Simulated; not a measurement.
The system is GaP (F-43m), space group F-43m.

```yaml
crystal:
  lattice:
    - [0.00000, 2.69571, 2.69571]
    - [2.69571, 0.00000, 2.69571]
    - [2.69571, 2.69571, 0.00000]
  atoms:
    - { symbol: Ga, position: [0.00000, 0.00000, 0.00000] }
    - { symbol: P, position: [0.25000, 0.25000, 0.25000] }
```

Method: DFT LDA, scalar-relativistic, plane waves, PAW; PAW set soft_1. Run with cutoff 420 eV, 8×8×8 k-mesh, fixed occupations, PAW set soft 1. The PAW files were made for PBE and serve the other functionals too.

What does the calculation give for the static dielectric tensor (ions relaxed, fixed cell)?

Cubic symmetry reduces a second-rank tensor to one number. Polar modes add to the electronic screening, so the static value lies above ε∞ (10.64 on average), here by 1.84. The static dielectric tensor (ions relaxed, fixed cell) is isotropic, 12.48.

Static dielectric tensor (ions relaxed, fixed cell):

```
12.48  0.00  0.00
 0.00 12.48  0.00
 0.00  0.00 12.48
```

The run (DFPT phonons and Raman tensors, LDA, GaP, 2 atoms, k-mesh 8×8×8, cutoff 420 eV) took 64 s on 4 threads of Arm Neoverse V1, shared host.

[Logs are printed without paths, hosts, clocks, repeated set-up lines and the standing remarks that a program may print on its own settings, such as how far it seeks lower states.]

[Hosts, paths, dates, database ids (printed as entryN), source tags and the programs' standing remarks are cut or masked in the printed files.]
